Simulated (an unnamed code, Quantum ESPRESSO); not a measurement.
# SmP (Fm-3m): zone-centre phonons, part 2 of 2

Wanted: the vibrations of SmP (Fm-3m) at Γ, by two programs.

Quantum ESPRESSO 7.5; DFT PBEsol, scalar-relativistic, plane waves, PseudoDojo norm-conserving, 4f in core pseudopotentials.

So far. Step 5 (Zone-centre response): The acoustic modes at Γ come out as far as 5.9 cm⁻¹ from zero, where they should vanish, a small numerical error. The relaxed cell has a = 5.712 Å (conventional setting).

## 6. Zone-centre analysis

A rigid shift of the crystal must cost nothing, but grids and finite bases break this; the acoustic sum rule is imposed before the matrix is diagonalised again.

Input file dynmat.in:

```
&input
   fildyn = 'g.dyn'
   asr = 'simple'
/
```

Command:

```console
dynmat.x -in dynmat.in > dynmat.out
```

Numbers of over 12 decimals in the logs are rounded to 6 here.

What it wrote:

```text
[banner, memory and clock lines left out]
Program DYNMAT v.7.5

     Reading Dynamical Matrix from file g.dyn
     ...Force constants read
     ...epsilon and Z* not read (not found on file)
     A direction for q was not specified:TO-LO splitting will be absent

     Polarizability (A^3 units)
     multiply by 1.000000 for Clausius-Mossotti correction
         0.000000    0.000000    0.000000
         0.000000    0.000000    0.000000
         0.000000    0.000000    0.000000

     IR activities are in (D/A)^2/amu units

# mode   [cm-1]    [THz]      IR
    1     -0.00   -0.0000    0.0000
    2     -0.00   -0.0000    0.0000
    3      0.00    0.0000    0.0000
    4    227.42    6.8177    0.0000
    5    227.42    6.8177    0.0000
    6    227.42    6.8177    0.0000
```

Read from the output:

* highest optical zone-centre mode (no LO-TO term): 227.4 cm⁻¹
* lowest optical zone-centre mode: 227.4 cm⁻¹

Zone-centre frequencies as printed; negative means imaginary. Modes:

```tsv
mode	frequency (cm⁻¹)
1	0
2	0
3	0
4	227.4
5	227.4
6	227.4
```

The rule moves no optical mode by more than 0.3 cm⁻¹.

## 7. Sum rules set otherwise (asr crystal)

The rule can be imposed in more than one way; the choices should agree where the raw error is small.

Input file dynmat.in:

```
&input
   fildyn = 'g.dyn'
   asr = 'crystal'
/
```

Command:

```console
dynmat.x -in dynmat.in > dynmat.out
```

What it wrote:

```text
[banner, memory and clock lines left out]
Program DYNMAT v.7.5

     Reading Dynamical Matrix from file g.dyn
     ...Force constants read
     ...epsilon and Z* not read (not found on file)
     Acoustic Sum Rule: || Z*(ASR) - Z*(orig)|| =    0.000000E+00
     Acoustic Sum Rule: ||dyn(ASR) - dyn(orig)||=    4.222129E-04
     A direction for q was not specified:TO-LO splitting will be absent

     Polarizability (A^3 units)
     multiply by 1.000000 for Clausius-Mossotti correction
         0.000000    0.000000    0.000000
         0.000000    0.000000    0.000000
         0.000000    0.000000    0.000000

     IR activities are in (D/A)^2/amu units

# mode   [cm-1]    [THz]      IR
    1      0.00    0.0000    0.0000
    2      0.00    0.0000    0.0000
    3      0.00    0.0000    0.0000
    4    227.28    6.8136    0.0000
    5    227.28    6.8136    0.0000
    6    227.28    6.8136    0.0000
```

Read from the output:

| Property | Result |
| --- | --- |
| highest optical zone-centre mode (no LO-TO term) | 227.3 cm⁻¹ |
| lowest optical zone-centre mode | 227.3 cm⁻¹ |

Zone-centre frequencies as printed; negative means imaginary. Modes:

```tsv
mode	frequency (cm⁻¹)
1	0
2	0
3	0
4	227.3
5	227.3
6	227.3
```

Against the first rule no mode moves by more than 0.2 cm⁻¹.

## 8. Sum rules set otherwise: a sum rule for molecules or wires on a crystal

This rule also removes rotations, which suits molecules and not a crystal; it is tried to see the harm.

Input file dynmat.in:

```
&input
   fildyn = 'g.dyn'
   asr = 'zero-dim'
/
```

Command:

```console
dynmat.x -in dynmat.in > dynmat.out
```

What it wrote:

```text
[banner, memory and clock lines left out]
Program DYNMAT v.7.5

     Reading Dynamical Matrix from file g.dyn
     ...Force constants read
     ...epsilon and Z* not read (not found on file)
     Acoustic Sum Rule: || Z*(ASR) - Z*(orig)|| =    0.000000E+00
     Acoustic Sum Rule: ||dyn(ASR) - dyn(orig)||=    2.840083E-01
     A direction for q was not specified:TO-LO splitting will be absent

     Polarizability (A^3 units)
     multiply by 1.000000 for Clausius-Mossotti correction
         0.000000    0.000000    0.000000
         0.000000    0.000000    0.000000
         0.000000    0.000000    0.000000

     IR activities are in (D/A)^2/amu units

# mode   [cm-1]    [THz]      IR
    1     -0.00   -0.0000    0.0000
    2     -0.00   -0.0000    0.0000
    3      0.00    0.0000    0.0000
    4      0.00    0.0000    0.0000
    5      0.00    0.0000    0.0000
    6    227.28    6.8136    0.0000
```

The program raised no error, yet the settings are not those of a careful run.

The fault: a sum rule for molecules or wires on a crystal; 2 optical modes are projected out to zero frequency, as if they were rotations.

For a crystal the rule has to be 'simple' or 'crystal'.

Zone-centre frequencies as printed; negative means imaginary. Modes:

```tsv
mode	frequency (cm⁻¹)
1	0
2	0
3	0
4	0
5	0
6	227.3
```

## 9. The same in the unnamed code

A second program on the same cell, potentials, cutoff and meshes tests the implementation of the phonon response, not its convergence. Its k mesh is centred on Γ.

This step: DFT PBEsol, scalar-relativistic, plane waves, norm-conserving pseudopotentials, 4f in core (unnamed code).

Input file input.yaml:

```yaml
crystal:
  lattice:
    - [-2.856229431, 0.0, 2.856229431]
    - [0.0, 2.856229431, 2.856229431]
    - [-2.856229431, 2.856229431, 0.0]
  atoms:
    - { symbol: Sm, position: [0.0, 0.0, 0.0] }
    - { symbol: P, position: [0.5, 0.5, 0.5] }
kpoints:
  mp_grid: { grid: [12, 12, 12] }
hamiltonian:
  xc: pbesol
  pseudopotentials:
    kind: nc
    paw: { Sm: "pseudopotentials/pbe/nc/lanthanide_3plus/Sm.nc.paw" }
    accuracy: standard
scf:
  occupations: { method: cold, width: 0.27211 }
output:
  eigenvalues: true
basis:
  ecutwfc: 571.439
phonons:
  method: dfpt
```

Command:

```console
dft run input.yaml --threads 2 --pin off --max-ram 4096MiB --backend cpu --events-out ev --progress --plain --runs-dir out
```

What it wrote:

```text
Warning: basis.ecutwfc = 571.439 eV is below the records' recommended 680.284656 eV, and the density's cutoff is lower with it unless basis.ecutrho_ratio is high enough to keep the records' density cutoff: compare with a run at a higher cutoff
Warning: <dir> the record states the generating functional pbe (its physics header spells it `PBE`), which answers neither for hamiltonian.xc's functional nor for the pbesol family's — results may be inconsistent (PPs are generated against a specific XC)
Engine: dft, x86_64-unknown-linux-gnu
Pseudopotentials: kind: nc
Pseudopotential: Sm, nc, valence charge 11, recommended cutoff 680.284656 eV (normal), <dir>
Pseudopotential: P, nc, valence charge 5, recommended cutoff 598.650497 eV (normal), P.nc.paw (PseudoDojo's, or run here from an input of PseudoDojo's; its table is named by hamiltonian.pseudopotentials.accuracy)
Functional definition: PBEsol
  exchange = pbesol_x
  correlation = pbesol_c
Crystal: 2 atoms, lattice volume = 46.603 Å³
Basis set: ecut = 571.439 eV, 1459 PW (Γ), exchange–correlation on 64×64×64 points (8 copies of the dense FFT grid, shifted against one another)
Bands: 12, of which v1, the nominal top of the filled ones, is band 8 counted from 1 (7 counted from 0)
Symmetry: 48 space group operations
k-points: 163 of 1728 (irreducible under 8 space group operations, time reversal used)
Non-local potential: Sm, projectors of the file, l = 0: 2, l = 1: 2, l = 2: 2, l = 3: 1
Non-local potential: P, projectors of the file, l = 0: 2, l = 1: 2, l = 2: 2
Initial density: superposition of atomic densities (chi_scale 0.1, normalization cell, long waves kept (reshape's long-wave potential 0.00 eV rms))
Initial wavefunctions: pseudopotential atomic-orbital guess
Functional: x = pbesol(κ = 0.804, μ = 0.123457), c = pbesol(β = 0.046)
SCF iter   1: F=—  HF=-1279.469490 eV  |F-HF|=—  |Δ(HF+E_count)|=         —  Δρ=2.10e-2  dr2=2.31e-1  ethr=3.10e-3  ⟨swp⟩=6.1  Hψ=12670  notcnv=0
preconditioner: auto → Kerker (q_TF=auto, 2.283 Å⁻¹)  [metal: Δε(μ)=0.145 eV  Ē_g=14.379 eV  σ=0.272 eV  W_gap=0.38  n_scr=14 (ndim 8)  ℏωp=20.4 eV  f_vac=0.000  D(μ)=0.18/eV (n_scr^D=0)]
SCF iter   2: F=—  HF=-1279.445435 eV  |F-HF|=—  |Δ(HF+E_count)|=   2.41e-2  S|Δr|=    0.00e0  Δρ=1.31e-2  dr2=8.20e-2  ethr=1.44e-3  ⟨swp⟩=1.2  Hψ=3298  notcnv=0
SCF iter   3: F=—  HF=-1279.436522 eV  |F-HF|=—  |Δ(HF+E_count)|=   8.91e-3  S|Δr|=    0.00e0  Δρ=1.81e-3  dr2=1.99e-3  ethr=5.13e-4  ⟨swp⟩=2.1  Hψ=2520  notcnv=0
SCF iter   4: F=—  HF=-1279.436575 eV  |F-HF|=—  |Δ(HF+E_count)|=   5.28e-5  S|Δr|=    0.00e0  Δρ=5.42e-4  dr2=1.30e-4  ethr=1.24e-5  ⟨swp⟩=2.2  Hψ=2693  notcnv=0
SCF iter   5: F=—  HF=-1279.436603 eV  |F-HF|=—  |Δ(HF+E_count)|=   2.85e-5  S|Δr|=    0.00e0  Δρ=7.49e-5  dr2=8.76e-7  ethr=8.15e-7  ⟨swp⟩=2.6  Hψ=3298  notcnv=0
SCF iter   6: F=—  HF=-1279.436604 eV  |F-HF|=—  |Δ(HF+E_count)|=   1.14e-6  S|Δr|=    0.00e0  Δρ=9.90e-6  dr2=3.77e-8  ethr=5.48e-9  ⟨swp⟩=2.5  Hψ=3390  notcnv=0
SCF iter   7: F=—  HF=-1279.436604 eV  |F-HF|=—  |Δ(HF+E_count)|=   4.47e-9  S|Δr|=    0.00e0  Δρ=1.51e-6  dr2=6.41e-10  ethr=2.35e-10  ⟨swp⟩=2.5  Hψ=3210  notcnv=0
SCF iter   8: F=—  HF=-1279.436604 eV  |F-HF|=—  |Δ(HF+E_count)|=  8.84e-11  S|Δr|=    0.00e0  Δρ=1.75e-7  dr2=1.35e-11  ethr=4.01e-12  ⟨swp⟩=2.3  Hψ=3342  notcnv=0
SCF iter   9: F=-1279.436604 eV  HF=-1279.436604 eV  |F-HF|=0.00e0  |Δ(HF+E_count)|=  2.96e-12  S|Δr|=    0.00e0  Δρ=1.73e-8  dr2=1.10e-13  ethr=1.00e-12  ⟨swp⟩=6.6  Hψ=10164  notcnv=0
SCF 1 converged in 9 iterations: F = -1279.436604 eV  dr2 = 1.10e-13
DFPT response loops at Γ: preconditioner auto → Kerker (q_TF=auto, 2.283 Å⁻¹) (partly filled bands, converged f_vac=0.000); β = 1.00, the filter's whole step (`scf.mixing.beta` (0.50) is not read by the response loops under this deck's `scf.mixing.preconditioner`; to damp them name `kerker` or `kerker_dos`, under which they read `scf.mixing.beta`, and type it under 1.00, their step now; both keys bind the ground state too); Broyden in place of MSR1
SCF converged after 9 iterations
Stability not checked: this state was not tested for a lower state beside it, because cold or Methfessel-Paxton smearing, or corrected tetrahedra, fill the levels in a way that the test cannot read (fill_not_monotonic; see scf.lower_state_search)
Free energy (F): -1279.436604 eV
Harris-Foulkes:  -1279.436604 eV  (|F-HF|=0.00e0)
Internal energy: -1279.443337 eV  (E = F + TS)
E sigma→0 (E₀):  -1279.438849 eV
Entropy (-TS):   0.006733 eV (3.366 meV/atom)
Fermi energy:    9.941625 eV
Step filling:    the computed levels leave a gap of 0.0495 eV = 0.2 smearing widths at the electron count; against every level under it full and every level over it empty, smearing changes F+E_penalty+E_count by +1.058 meV and its σ→0 estimate by -1.186 meV
--- Per-component energies (eV) ---
  E_band       = -67.708244
  E_kinetic    = 327.920950
  E_local      = -488.018318  (includes V_loc(G=0)·N_el)
  E_nonlocal   = 61.825206
  E_hartree    = 139.733436
  E_xc         = -326.142865
  E_vxc        = -248.902951  (∫ρ·V_xc dr)
  E_ewald      = -994.761746
  E_smearing   = 0.006733  (= −TS)
  E_closure    = 0.000000  (closes the sum)
  Σ components = -1279.436604   (vs F -1279.436604, Δ=0.00e0)
--- Band table (eV; the first three rows and the last of 163) ---
  k-point 0: bands = [... 4 lower, -0.1797, 10.4986, 10.4986, 10.4986, 11.3717, 11.3717, 11.3717, 12.2283]
  k-point 1: bands = [... 4 lower, -0.0779, 9.8350, 10.0188, 10.0188, 11.5506, 11.5506, 11.6762, 12.8020]
  k-point 2: bands = [... 4 lower, 0.2090, 8.7580, 9.2932, 9.2932, 11.9326, 11.9326, 11.9748, 13.9515]
  k-point 162: bands = [... 4 lower, 0.6265, 8.0674, 9.3163, 9.6881, 9.6881, 13.5037, 15.1463, 15.4500]
--- Phonons (Γ-DFPT): 2 representative perturbations + reference, on 163 of 1728 k-points (Σ response iterations 6) ---
  k mesh reduced under 8 symmetry operations, with k and −k counted as one. Each operation leaves every solved perturbation unchanged. A smaller set is not used because it would not reduce the number of displacements times k-points to solve
  ASR residual: 1.376e-5 → 0.000e0 eV/Å²; symmetrization residual: 1.155e-6 eV/Å²
  ASR residual per site (eV/Å²): 6.73e-6 1.38e-5
  Γ frequencies (cm⁻¹): 0.00 0.00 0.00 227.41 227.41 227.41
  non-analytic LO–TO correction: not included (Born effective charges unavailable; polar crystals: no LO–TO splitting at Γ)
```

Run time: 21 s. Hardware: 2 threads; peak memory 0.69 GiB; 29 s of CPU time.

Read from the output:

* sum-rule residual before enforcement: 1.38e-5 eV/Å²
* highest optical zone-centre mode (no LO-TO term): 227.4 cm⁻¹
* lowest optical zone-centre mode: 227.4 cm⁻¹

## 10. The two compared: QE PseudoDojo and the unnamed code, PseudoDojo

Numbers from this step:

| Property | Result |
| --- | --- |
| root-mean-square difference | 0.01 cm⁻¹ |
| largest difference | 0.01 cm⁻¹ |

Frequencies side by side, by row:

```tsv
q (reciprocal lattice)	mode	QE PseudoDojo (cm⁻¹)	unnamed code, PseudoDojo (cm⁻¹)
0 0 0	1	0	0
0 0 0	2	0	0
0 0 0	3	0	0
0 0 0	4	227.4	227.4
0 0 0	5	227.4	227.4
0 0 0	6	227.4	227.4
```

At the zone centre the largest difference (acoustic modes at Γ apart) is 0.004 % of the highest mode.

## 11. Summary of results

```
space group after relaxation                                           : Fm-3m
volume per atom                                                        : 23.3 Å³
highest optical zone-centre mode (no LO-TO term)                       : 227.4 cm⁻¹
imaginary optical modes at the zone centre (no q mesh in this session) : none
largest difference from the unnamed code, PseudoDojo                             : 0.01 cm⁻¹
```

In words: At the PBEsol level the optical modes of SmP (Fm-3m) at the zone centre lie at 227 cm⁻¹. QE PseudoDojo and the unnamed code, PseudoDojo agree to 0.01 cm⁻¹ (0.004 % of the highest mode compared) on all solved modes but the acoustic ones at Γ, without the LO-TO term. These are harmonic frequencies at zero temperature: anharmonic shifts and linewidths and thermal expansion are left out. Spin-orbit coupling is left out, which can matter for the heavy elements here. In a metal the frequencies hang on the k mesh and the smearing, most of all near Kohn anomalies. The 4f electrons are frozen in the core as for a trivalent ion, in files made for PBE, so their moments and any magnetic order are left out. The relaxation ran at 42 Ry, under the 50 Ry recommended for these files; the stress of so short a basis can leave the cell about one per cent too small. The unnamed code warns that the cutoff lies 16 % under the one recommended for these files; agreement at one cutoff is not convergence.

[Host names and launcher messages were left out of these logs when they were recorded.]

[Logs are printed without paths, hosts, clocks, repeated set-up lines and the standing remarks that a program may print on its own settings, such as how far it seeks lower states.]

[Hosts, paths, dates, database ids (printed as entryN), source tags and the programs' standing remarks are cut or masked in the printed files.]
